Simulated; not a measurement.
# V_Ca (−1) in a 54-atom cell of CaO (Fm-3m), part 2 of 2

Aim: the structure, spin and electronic states of V_Ca in CaO (Fm-3m) with charge −1. The model is a cell of 54 host atoms with 1 Ca taken out.

Plane-wave PAW DFT, r2SCAN; relaxation and single points of a defect supercell at fixed charge in a uniform background.

So far: Starting point; Relaxing the atoms, r2SCAN.

**2. Relaxing the atoms, r2SCAN (continued)**

Level of this step: plane-wave PAW DFT, r2SCAN; relaxation of all atoms of a defect supercell at fixed charge in a uniform background; PAW set soft_1.

Step by step:

| step | energy less that of the first step (eV) | largest force component (eV/Å) |
| --- | --- | --- |
| 1 | 0.0000 | 1.7837 |
| 2 | -1.3686 | 0.3034 |
| 3 | -1.4979 | 0.0904 |
| 4 | -1.4973 | 0.0988 |
| 5 | -1.5049 | 0.0156 |

Relaxation step 4 was tried and not accepted.

The atoms that moved most (Å, from the sites as typed, ahead of the random displacement, the mean shift of all atoms taken out):

| atom | dx | dy | dz | length |
| --- | --- | --- | --- | --- |
| O28 | 0.000 | -0.003 | -0.199 | 0.199 |
| O46 | -0.002 | 0.198 | 0.003 | 0.198 |
| O50 | 0.000 | 0.002 | 0.198 | 0.198 |
| O32 | 0.001 | -0.198 | -0.003 | 0.198 |
| O44 | -0.195 | 0.000 | -0.001 | 0.195 |
| O34 | 0.195 | 0.000 | 0.002 | 0.195 |
| Ca47 | 0.001 | -0.049 | 0.044 | 0.066 |
| Ca33 | 0.001 | 0.049 | 0.043 | 0.065 |

The largest force component ends at 0.0156 eV/Å, within the tolerance of 0.02 eV/Å. The energy fell by 1.50 eV, counted from the randomly displaced start.

Neighbours of the ideal centre at the end:

| atom | distance (Å) |
| --- | --- |
| O50 | 2.625 |
| O44 | 2.627 |
| O46 | 2.630 |
| O34 | 2.630 |
| O32 | 2.633 |
| O28 | 2.639 |
| Ca15 | 3.372 |
| Ca37 | 3.373 |
| Ca13 | 3.374 |
| Ca9 | 3.377 |
| Ca39 | 3.379 |
| Ca47 | 3.380 |
| Ca49 | 3.381 |
| Ca33 | 3.383 |
| Ca52 | 3.383 |
| Ca45 | 3.383 |

**3. Single point**

Defect states can disperse in a cell of this size, so the energy is taken again at a 2×2×2 shifted mesh, on the relaxed structure. This run also reports how far each state near the gap is spread, and the spin density at the nuclei.

The sampling is now a 2×2×2 shifted mesh.

Contents of qm1_M1.point/input.yaml:

```yaml
crystal:
  checkpoint: "../qm1_M1.relax.run"
  host: checkpoint
total_charge: -1
basis:
  ecutwfc: 500
  xc_grid: 2
hamiltonian:
  xc: r2scan
  pseudopotentials: { kind: paw, paw: { folder: soft_1 } }
kpoints:
  mp_grid: { grid: [2, 2, 2], shift: [0.5, 0.5, 0.5] }
magnetization:
  spin_polarized: true
  initial_magnetization: 1
  spin_locking: { lock_magnetization: hard }
scf:
  occupations: { method: fermi_dirac, width: 0.01 }
  max_iter: 80
output:
  forces: true
  eigenvalues: true
  charged_corrections:
    epsilon: 3.85
    static_epsilon: 16.67
    defect_position: [0.666667, 0.666667, 0.333333]
  eigenstates: { localisation: true }
  populations: true
  efg: {}
checkpoint:
  read: "../qm1_M1.relax.run"
  write: "../qm1_M1.point.run"
  compress: false
  write_wavefunctions: false
  write_every: 100000
```

Launch:

```
$ dft run input.yaml --threads 4 --pin off --max-ram 15073MiB --backend cpu --events-out ev --progress --plain --runs-dir out
```

Numbers of over 12 decimals in the logs are rounded to 6 here.

The log of the run:

```text
[...]
crystal.checkpoint: the structure is that of <dir>, a `relax` run, at its step 5: its result, under r2scan at a charge of -1 e; 53 atoms read, 0 with a starting moment; crystal.structure_sha256 for this input is
[...]
Crystal: 53 atoms, lattice volume = 778.345 Å³
Basis set: ecut = 500 eV, 19795 PW (Γ), exchange–correlation on 160×160×160 points (8 copies of the dense FFT grid, shifted against one another)
Bands: 265, of which v1, the nominal top of the filled ones, is band 212 counted from 1 (211 counted from 0)
Symmetry: 1 space group operations
[...]
k-points: 4 of 8 (time reversal used)
[...]
Stability of the state it starts from, as read at its close in the collinear treatment: not read, because the mixer in use, unlike msr1, does not test its closes by its own steps (another_mixer); its run was given moments
Starting moments: Σ|m| = 1 μB on 53 of 53 sites; this step starts from the density that it was given
[...]
SCF iter  14: F=-62802.567884 eV  HF=-62802.567884 eV  |F-HF|=7.47e-9  |Δ(HF+E_count)|=   2.45e-8  Δρ=7.64e-7 (↑6.57e-7 ↓7.64e-7)  dr2=9.54e-9  dr2_τ=2.20e-10  dr2_m=3.56e-10  M=1.000 μB ∫|m|=1.215 μB  ethr=8.41e-12  ⟨swp⟩=3.0  Hψ=4128  notcnv=0
SCF 1 converged in 14 iterations: F = -62802.567884 eV  dr2 = 9.54e-9
[...]
this state was not tested for a lower state beside it, because the mixer in use, unlike msr1, does not test its closes by its own steps (another_mixer; see scf.mixing.algorithm and scf.lower_state_search)
SCF converged after 14 iterations
Magnetization: 1.0000 μB (212.0000 up, 211.0000 down)
Absolute magnetization: 1.2177 μB (∫|ρ↑−ρ↓|, with the PAW one-centre terms)
[...]
Per-site moments (μB) at R_I (Å): [(-0.000215333, 0.926483), (0.026581, 1.001438), (-0.000585098, 1.001093), [... 50 left out ...]
Free energy (F): -62802.567884 eV
[...]
Internal energy: -62802.562444 eV  (E = F + TS)
E sigma→0 (E₀):  -62802.565164 eV
Entropy (-TS):   -0.005439 eV (-0.103 meV/atom)
Fermi energy:    6.546743 (↑ 8.779941, ↓ 6.546743) eV
[...]
--- Forces (eV/Å), atoms counted from 1 ---
  atom   1  Ca     0.00228169     0.04477981     0.06072730
  atom   2  O     -0.01761373     0.00483196     0.01341909
  [... 6 atoms left out ...]
  atom   9  Ca    -0.05966600    -0.00497655    -0.01290396
  [... 3 atoms left out ...]
  atom  13  Ca    -0.07270457    -0.01582389    -0.02604324
  [... 1 atom left out ...]
  atom  15  Ca     0.01568618     0.05958162     0.01849511
  [... 12 atoms left out ...]
  atom  28  O      0.00967193     0.03630226     0.03287918
  [... 3 atoms left out ...]
  atom  32  O     -0.00131457     0.04094419     0.03157528
  [... 1 atom left out ...]
  atom  34  O     -0.03560028    -0.00167281    -0.02123937
  [... 2 atoms left out ...]
  atom  37  Ca    -0.00919506    -0.04332274     0.00124383
  [... 6 atoms left out ...]
  atom  44  O      0.03616655     0.00322182     0.01515782
  [... 1 atom left out ...]
  atom  46  O      0.00487849    -0.03993032    -0.03700501
  [... 3 atoms left out ...]
  atom  50  O     -0.00927427    -0.02972345    -0.02871375
  [... 3 atoms left out ...]
  max |Σ_I F_I| component: 3.32e-2 eV/Å
--- PAW observables at the nuclei: V_zz in 10²¹ V/m², potentials from the cell's mean, atoms counted from 1 ---
  [... 16 lines on atoms farther from the defect left out ...]
  atom   9  Ca V_zz =    -0.939196   η = 0.6599   by run symmetry: allowed
            electrostatic potential = -2215.466290 V   contact ρ = 41613.800073 e/Å³   contact ρ_s (e/Å³): all electrons -0.039357, valence -0.041088
  [... 6 lines on atoms farther from the defect left out ...]
  atom  13  Ca V_zz =    -0.929975   η = 0.6619   by run symmetry: allowed
[...]
atom  15  Ca V_zz =    -0.991971   η = 0.5328   by run symmetry: allowed
[...]
atom  28  O  V_zz =    +0.817309   η = 0.5685   by run symmetry: allowed
[...]
atom  32  O  V_zz =    +1.170875   η = 0.3436   by run symmetry: allowed
[...]
atom  34  O  V_zz =    +2.070681   η = 0.1797   by run symmetry: allowed
[...]
atom  37  Ca V_zz =    -0.928927   η = 0.6751   by run symmetry: allowed
[...]
atom  44  O  V_zz =    +1.923027   η = 0.1834   by run symmetry: allowed
[...]
atom  46  O  V_zz =    +1.206636   η = 0.3509   by run symmetry: allowed
[...]
atom  50  O  V_zz =    +0.892791   η = 0.5390   by run symmetry: allowed
[...]
--- Charged-cell corrections in eV (Makov–Payne, q = -1.000 e, ε = 3.850 of the electrons, 16.670 with the ions) ---
[...]
E_corr1          = +0.587187  (monopole, q²α_M/2εL)
  F Makov-Payne    = n/a  (the rows are of the electrons' constant alone; dft place-levels tells what screens the charge)
[...]
--- Band table (eV; the first three rows and the last of 8) ---
[...]
[... further k-points left out ...]
--- Löwdin populations: 53 sites ---
  site symbol       q [e]    m [muB]
     0     Ca      8.3416    -0.0018
     1      O      7.3524     0.0278
  [... 6 atoms left out ...]
     8     Ca      8.3365    -0.0019
  [... 3 atoms left out ...]
    12     Ca      8.3368    -0.0019
  [... 1 atom left out ...]
    14     Ca      8.3369    -0.0019
  [... 12 atoms left out ...]
    27      O      7.3277     0.0914
  [... 3 atoms left out ...]
    31      O      7.3187     0.1075
  [... 1 atom left out ...]
    33      O      7.3001     0.1408
  [... 2 atoms left out ...]
    36     Ca      8.3372    -0.0017
  [... 6 atoms left out ...]
    43      O      7.3030     0.1355
  [... 1 atom left out ...]
    45      O      7.3185     0.1080
  [... 3 atoms left out ...]
    49      O      7.3260     0.0945
  [... 3 atoms left out ...]
  spilling = 0.018312 (of n_electrons = 423.000000)
```

Wall time 3.8 min (4 threads of Arm Neoverse V2, shared host); peak memory 5.5 GiB; 15 min of CPU time.

Reading the cycles: dr2 is the Hartree energy of the density residual (eV), the measure of convergence; HF is the Harris–Foulkes estimate of the energy, which meets the free energy F at convergence.

Under r2SCAN at a 2×2×2 shifted mesh the largest force component on this structure is 0.08 eV/Å.

From eigenstates.tsv, first k-point; energies on the run's zero. The participation number counts the atoms that a state is spread over, of 53; bands count from 0.

| spin | band | energy (eV) | occupation | participation | largest share on | share |
| --- | --- | --- | --- | --- | --- | --- |
| down | 204 | 6.240 | 1.00 | 19.7 | O28 | 0.10 |
| down | 205 | 6.249 | 1.00 | 18.6 | O44 | 0.13 |
| down | 206 | 6.259 | 1.00 | 20.2 | O4 | 0.07 |
| down | 207 | 6.379 | 1.00 | 14.2 | O28 | 0.16 |
| down | 208 | 6.381 | 1.00 | 20.0 | O50 | 0.11 |
| down | 209 | 6.395 | 1.00 | 12.4 | O34 | 0.18 |
| down | 210 | 6.588 | 0.02 | 14.4 | O50 | 0.13 |
| down | 211 | 6.604 | 0.00 | 12.9 | O34 | 0.16 |
| down | 212 | 11.302 | 0.00 | 41.9 | Ca25 | 0.04 |
| down | 213 | 11.342 | 0.00 | 41.4 | Ca47 | 0.04 |
| down | 214 | 11.355 | 0.00 | 41.8 | Ca25 | 0.04 |
| up | 206 | 6.166 | 1.00 | 21.0 | O14 | 0.08 |
| up | 207 | 6.173 | 1.00 | 20.8 | O24 | 0.07 |
| up | 208 | 6.188 | 1.00 | 15.3 | O28 | 0.14 |
| up | 209 | 6.298 | 1.00 | 29.0 | O10 | 0.05 |
| up | 210 | 6.427 | 1.00 | 28.9 | O10 | 0.04 |
| up | 211 | 6.436 | 1.00 | 27.9 | O28 | 0.05 |
| up | 212 | 11.303 | 0.00 | 41.9 | Ca25 | 0.04 |
| up | 213 | 11.342 | 0.00 | 41.4 | Ca47 | 0.04 |
| up | 214 | 11.356 | 0.00 | 41.8 | Ca25 | 0.04 |
| up | 215 | 11.844 | 0.00 | 41.3 | Ca29 | 0.04 |
| up | 216 | 11.850 | 0.00 | 42.2 | Ca1 | 0.04 |

Löwdin populations of the atoms near the centre, and their excess over far atoms of the same element, which can also hold differences between inequivalent host sites (the log counts sites from 0):

| atom | distance from the centre (Å) | electrons | excess |
| --- | --- | --- | --- |
| O50 | 2.63 | 7.326 | -0.026 |
| O44 | 2.63 | 7.303 | -0.049 |
| O46 | 2.63 | 7.318 | -0.033 |
| O34 | 2.63 | 7.300 | -0.051 |
| O32 | 2.63 | 7.319 | -0.033 |
| O28 | 2.64 | 7.328 | -0.024 |
| Ca15 | 3.37 | 8.337 | -0.006 |
| Ca37 | 3.37 | 8.337 | -0.005 |

The largest moments in the atoms' spheres: O34 0.13, O44 0.12, O46 0.10, O32 0.10, O6 0.09, O50 0.09 μB.

Isotropic hyperfine couplings from the contact spin densities (Fermi contact term with core polarisation, no dipolar part), the largest:

| atom | isotope | distance from the centre (Å) | contact spin density (e/Å³) | A (MHz) |
| --- | --- | --- | --- | --- |
| O34 | 17O | 2.63 | 0.121 | -10.9 |
| O44 | 17O | 2.63 | 0.117 | -10.5 |
| O46 | 17O | 2.63 | 0.0923 | -8.3 |
| O32 | 17O | 2.63 | 0.0916 | -8.2 |
| O6 | 17O | 7.29 | 0.0892 | -8.0 |
| O50 | 17O | 2.63 | 0.0798 | -7.2 |
| O28 | 17O | 2.64 | 0.0775 | -7.0 |
| O4 | 17O | 5.44 | 0.0244 | -2.2 |
| O36 | 17O | 5.44 | 0.0237 | -2.1 |
| O2 | 17O | 5.44 | 0.0237 | -2.1 |

From the caveats of place-levels on the r2SCAN run of this state at a 2×2×2 shifted mesh, each cut to its opening words:

- charge −1 (1 μB): it parts from the run at its places by a charge that spreads by about 3.4 Å along one vector (1.5 Å or more is wide), by its potential at epsilon 3.85, taken [...]
- charge −1 (1 μB): its alignment with the host at atomic sites is doubtful: the cell is too small to show whether the defect's potential has decayed: take a larger one
- charge −1 (1 μB): flagged: stability check not made

**4. Summary of results**

```
charge                                                                 : −1
total moment                                                           : 1.00 μB, locked in the input
energy gained in the first finished relaxation of this state as set up : 1.50 eV, from the randomly displaced start
largest displacement from the ideal sites                              : 0.20 Å
atoms nearest to the centre                                            : O 2.63, O 2.63, O 2.63, O 2.63, O 2.63, O 2.64 Å
states at the filling edge                                             : filled in part
largest moment in an atom's sphere                                     : 0.13 μB on O34; 1 other comes within a tenth of that
```

In words: At charge −1 the cell relaxes by 1.50 eV from its start (a figure that depends in part on that start) in its first finished relaxation; after the last one (r2SCAN) atoms stand up to 0.20 Å from the ideal sites. place-levels (r2SCAN) holds charge −1 at 1 μB, and puts (0/−1) at 0.12 eV and (−1/−2) at 0.38 eV above the valence top, with a gap of 4.20 eV. The energy fell by 1.505 eV from the randomly displaced start; against the sites as typed, O28 ends farthest off, by 0.20 Å, once the mean shift is taken out. Against a neutral run at the same places, place-levels reads the difference in charge as wide (3.41 Å where it is widest against the cell, wide from 1.46 Å); the carrier so read can be that of either run. Under r2SCAN at a 2×2×2 shifted mesh, some levels at the filling edge are filled in part, under a smearing of 0.01 eV. Under r2SCAN the spin or a carrier reads as spread out; as far as it is, those hyperfine couplings shrink as the cell grows and aren't those of a centre alone. What this leaves open: r2SCAN makes the gap too small and tends to spread out bound carriers.

[Logs are printed without paths, hosts, clocks, repeated set-up lines and the standing remarks that a program may print on its own settings, such as how far it seeks lower states.]

[Hosts, paths, dates, database ids (printed as entryN), source tags and the programs' standing remarks are cut or masked in the printed files.]

[A defect's name tells the site on which it was built; relaxed atoms can leave that site.]

[For some hosts the program warned that the k-mesh of the response run may be too coarse for force constants and the static dielectric constant; such warnings are not shown here.]
